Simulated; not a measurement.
# Magnetic state of CmPd3 from several starts, part 2 of 2

Wanted: the moments of CmPd3 and the energy of each order that was tried.

Plane-wave spin-polarised DFT; first run at PBEsol with U = 2 eV on Cm f; each input names its own settings.

So far, largest site moment (μB): step 2 (run 1 (ferro +)) 6.74; step 3 (order 2, typed as antiferro q=(1/2,1/2,1/2) +−) 6.74; step 4 (run 3 (antiferro q=(0,0,1/2) +−)) 6.73.

In doubt: an open 5f shell, unless half filled, can sit in one of many states (steps 5, 6), so energies may not be the lowest and differences between runs may mislead; couplings from runs with rigid moments are approximate, which bears on exchange couplings and what follows from them.

### Step 5. Start 4: antiferro q=(0,1/2,1/2) +−

Level of this step: PBEsol with U = 2 eV on Cm f; plane-wave spin-polarised DFT, collinear, default PAW files, self-consistent single point.

To compare like with like, the orbital state of the lowest run so far is carried over.

This order needs a doubled cell of 8 atoms.

This run holds the same structure in another cell (b 4.147 → 8.294 Å, c 8.294 → 5.865 Å, α 90.0 → 45.0°).

input.yaml

```yaml
crystal:
  lattice:
    - [4.147, 0.0, 0.0]
    - [0.0, 8.294, 0.0]
    - [0.0, 4.147, 4.147]
  atoms:
    - { symbol: Cm, position: [0.0, 0.0, 0.0], spin: 7.0 }
    - { symbol: Cm, position: [0.0, 0.5, 0.0], spin: -7.0 }
    - { symbol: Pd, position: [0.0, 0.0, 0.5] }
    - { symbol: Pd, position: [0.0, 0.5, 0.5] }
    - { symbol: Pd, position: [0.5, 0.75, 0.5] }
    - { symbol: Pd, position: [0.5, 0.25, 0.5] }
    - { symbol: Pd, position: [0.5, 0.25, 0.0] }
    - { symbol: Pd, position: [0.5, 0.75, 0.0] }
magnetization:
  spin_polarized: true
kpoints:
  mp_grid: { grid: [12, 6, 12] }
hamiltonian:
  xc: pbesol
  hubbard:
    occupation_matrices:
      a0_more:
        matrix:
          - [0.9972, 0.0, 0.0, 0.0, 0.0, 0.0, 0.0]
          - [0.0, 0.9974, 0.0, 0.0, 0.0, 0.0002, 0.0]
          - [0.0, 0.0, 0.9974, 0.0, 0.0, 0.0, -0.0002]
          - [0.0, 0.0, 0.0, 0.9975, 0.0, 0.0, 0.0]
          - [0.0, 0.0, 0.0, 0.0, 0.998, 0.0, 0.0]
          - [0.0, 0.0002, 0.0, 0.0, 0.0, 0.9973, 0.0]
          - [0.0, 0.0, -0.0002, 0.0, 0.0, 0.0, 0.9973]
      a0_less:
        matrix:
          - [0.0194, 0.0, 0.0, 0.0, 0.0, 0.0, 0.0]
          - [0.0, 0.0267, 0.0, 0.0, 0.0, 0.0057, 0.0]
          - [0.0, 0.0, 0.0267, 0.0, 0.0, 0.0, -0.0057]
          - [0.0, 0.0, 0.0, 0.0311, 0.0, 0.0, 0.0]
          - [0.0, 0.0, 0.0, 0.0, 0.0266, 0.0, 0.0]
          - [0.0, 0.0057, 0.0, 0.0, 0.0, 0.0238, 0.0]
          - [0.0, 0.0, -0.0057, 0.0, 0.0, 0.0, 0.0238]
    sites:
      - { site: 0, l: f, u_eff: 2.0, starting_ns: [{ spin: up, occupation_matrix: a0_more }, { spin: down, occupation_matrix: a0_less }] }
      - { site: 1, l: f, u_eff: 2.0, starting_ns: [{ spin: up, occupation_matrix: a0_less }, { spin: down, occupation_matrix: a0_more }] }
    projectors: ortho-atomic
scf:
  occupations: { method: fermi_dirac, width: 0.05 }
  lower_state_search: "off"
checkpoint:
  write: ground.run
  compress: false
  write_wavefunctions: false
  write_every: 100000
```

The run is started by

```bash
> dft run input.yaml --threads 4 --pin off --max-ram 8192MiB --backend cpu --events-out ev --progress --plain --runs-dir out
```

Numbers of over 12 decimals in the logs are rounded to 6 here.

Log:

```text
[...]
Crystal: 8 atoms, lattice volume = 142.637 Å³
Basis set: ecut = 420 eV, 2737 PW (Γ)
Bands: 95, of which v1, the nominal top of the filled ones, is band 72 counted from 1 (71 counted from 0)
Symmetry: 8 space group operations
k-points: 175 of 864
[...]
Starting moments: Σ|m| = 14 μB on 2 of 8 sites
[...]
Free energy (F): -73433.151106 eV
[...]
Internal energy: -73433.117717 eV  (E = F + TS)
E sigma→0 (E₀):  -73433.134412 eV
Entropy (-TS):   -0.033389 eV (-4.174 meV/atom)
Fermi energy:    18.385064 eV
[...]
--- Specified on-site occupations, and those of the state reported ---
  electrons in the specified blocks: 14.3204 specified, 14.3236 found
[...]
Occupation matrices written to <dir>
[key lines of the parts left out:]
SCF converged after 14 iterations
Magnetization: 0.0000 μB (72.0000 up, 72.0000 down)
```

Run time: 64 s. Hardware: 4 threads of Arm Neoverse V1, shared host; peak memory 3.2 GiB; 4.2 min of CPU time.

The run ends antiferromagnetic, with moments up to 6.74 μB, 1.84 meV an atom below the first run in free energy.

### Step 6. Start 5: ferro +

The same order again, its shells started from the orbital state of the lowest run.

Edit input.yaml of step 5 so:

```diff
@@ -3,13 +3,9 @@
     - [4.147, 0.0, 0.0]
-    - [0.0, 8.294, 0.0]
-    - [0.0, 4.147, 4.147]
+    - [0.0, 4.147, 0.0]
+    - [0.0, 0.0, 4.147]
   atoms:
     - { symbol: Cm, position: [0.0, 0.0, 0.0], spin: 7.0 }
-    - { symbol: Cm, position: [0.0, 0.5, 0.0], spin: -7.0 }
-    - { symbol: Pd, position: [0.0, 0.0, 0.5] }
     - { symbol: Pd, position: [0.0, 0.5, 0.5] }
-    - { symbol: Pd, position: [0.5, 0.75, 0.5] }
-    - { symbol: Pd, position: [0.5, 0.25, 0.5] }
-    - { symbol: Pd, position: [0.5, 0.25, 0.0] }
-    - { symbol: Pd, position: [0.5, 0.75, 0.0] }
+    - { symbol: Pd, position: [0.5, 0.0, 0.5] }
+    - { symbol: Pd, position: [0.5, 0.5, 0.0] }
 magnetization:
@@ -17,3 +13,3 @@
 kpoints:
-  mp_grid: { grid: [12, 6, 12] }
+  mp_grid: { grid: [12, 12, 12] }
 hamiltonian:
@@ -42,3 +38,2 @@
       - { site: 0, l: f, u_eff: 2.0, starting_ns: [{ spin: up, occupation_matrix: a0_more }, { spin: down, occupation_matrix: a0_less }] }
-      - { site: 1, l: f, u_eff: 2.0, starting_ns: [{ spin: up, occupation_matrix: a0_less }, { spin: down, occupation_matrix: a0_more }] }
     projectors: ortho-atomic
```

Log:

```text
[...]
Crystal: 4 atoms, lattice volume = 71.318 Å³
Basis set: ecut = 420 eV, 1365 PW (Γ)
Bands: 48, of which v1, the nominal top of the filled ones, is band 36 counted from 1 (35 counted from 0)
Symmetry: 16 space group operations
k-points: 196 of 1728
[...]
Starting moments: Σ|m| = 7 μB on 1 of 4 sites
[...]
Free energy (F): -36716.568192 eV
[...]
Internal energy: -36716.549875 eV  (E = F + TS)
E sigma→0 (E₀):  -36716.559034 eV
Entropy (-TS):   -0.018317 eV (-4.579 meV/atom)
Fermi energy:    18.392893 eV
[...]
--- Specified on-site occupations, and those of the state reported ---
  electrons in the specified blocks: 7.1602 specified, 7.1610 found
[...]
Occupation matrices written to <dir>
[key lines of the parts left out:]
SCF converged after 13 iterations
Magnetization: 7.0623 μB (39.5312 up, 32.4688 down)
```

Elapsed: 26 s, on 4 threads; peak memory 1.2 GiB; 99 s of CPU time.

The run ends ferromagnetic, with moments up to 6.74 μB.

It ends on the same state as the earlier run of this order.

### Step 7. Energies of the orders

Lowest of the starts tried; no proof of the ground state. Ranking, by row:

```csv
typed order,final state,order kept,energy over the lowest (meV an atom),energy (meV a magnetic atom),largest moment (μB),net moment (μB a cell),atoms
"antiferro q=(1/2,1/2,1/2) +-",antiferromagnetic,yes,0,0,6.744,0,8
"antiferro q=(0,1/2,1/2) +-",antiferromagnetic,yes,1.043,4.174,6.735,0,8
"antiferro q=(0,0,1/2) +-",antiferromagnetic,yes,2.102,8.407,6.731,0,8
ferro +,ferromagnetic,yes,2.884,11.54,6.735,7.062,4
```

### Step 8. Against a Heisenberg model

Couplings from a run on the lowest state (rigid moments), for some of the shells:

```csv
pair,distance (Å),mean J (meV),range within the shell (meV)
Cm–Cm,4.15,-0.769,0
Cm–Cm,5.86,0.0375,0
Cm–Cm,7.18,0.0585,0
Cm–Cm,8.29,-0.0106,0
Cm–Cm,9.27,0.0247,0
```

With E = −Σ J e·e over ordered pairs, summed pair by pair out to 10.16 Å, the orders cost (meV a magnetic atom):

```csv
typed order,self-consistent,from the couplings
"antiferro q=(1/2,1/2,1/2) +-",0.0,0.0
"antiferro q=(0,1/2,1/2) +-",4.2,1.7
"antiferro q=(0,0,1/2) +-",8.4,5.3
ferro +,11.5,7.1
```

### Step 9. Results

```yaml
lowest_state_found: antiferromagnetic (typed antiferro q=(1/2,1/2,1/2) +−)
largest_site_moment_in_that_state: 6.74 μB
net_moment_a_cell_in_that_state: 0 μB
next_state: antiferromagnetic, 4.17 meV a magnetic atom higher
```

In words: Of the runs that finished, the antiferromagnetic state from the start «antiferro q=(1/2,1/2,1/2) +−» lies lowest, with moments up to 6.74 μB, 4.2 meV a magnetic atom below the next, another antiferromagnetic state. The moments on Cm change by no more than 1 % between the orders, so they keep their size. A coupling run on the lowest state with moments reads a negative rotation (-3.0 meV a cell at q = (0.14, 0.00, 0.00) of its cell, a point of a coarse mesh), so another order, collinear or not, may lie lower; for orders in the ranking the self-consistent energies outweigh this reading. The couplings rank the orders as the self-consistent runs do; the largest miss is 4.43 meV, on an order at 11.5 meV. These are free energies at a smearing of 0.05 eV.

To bear in mind: Only free energies at a smearing of 0.05 eV are compared; with states at the Fermi level the differences shift at zero width. Only the starts of this study were tried, which is no proof of the ground state: further patterns and wavevectors are not in the ranking. The cell is a database entry; whether it is the phase that this substance takes at low temperature was not checked, so the results belong to this structure alone. The program's own search for lower states was off in the run that this rests on. Open f shells have many stationary orbital fillings and no spin–orbit coupling acts here, so the state need not be the lowest and spin-only moments miss the orbital part.

[Logs and program files are shortened in this print: banners, set-up blocks, solver, clock and traceback lines can be left out without a mark of their own.]

[Logs are printed without paths, hosts, clocks, repeated set-up lines and the standing remarks that a program may print on its own settings, such as how far it seeks lower states.]

[Hosts, paths, dates, database ids (printed as entryN), source tags and the programs' standing remarks are cut or masked in the printed files.]

[Where a cell is said to come from a database of computed structures, the database is the Materials Project.]
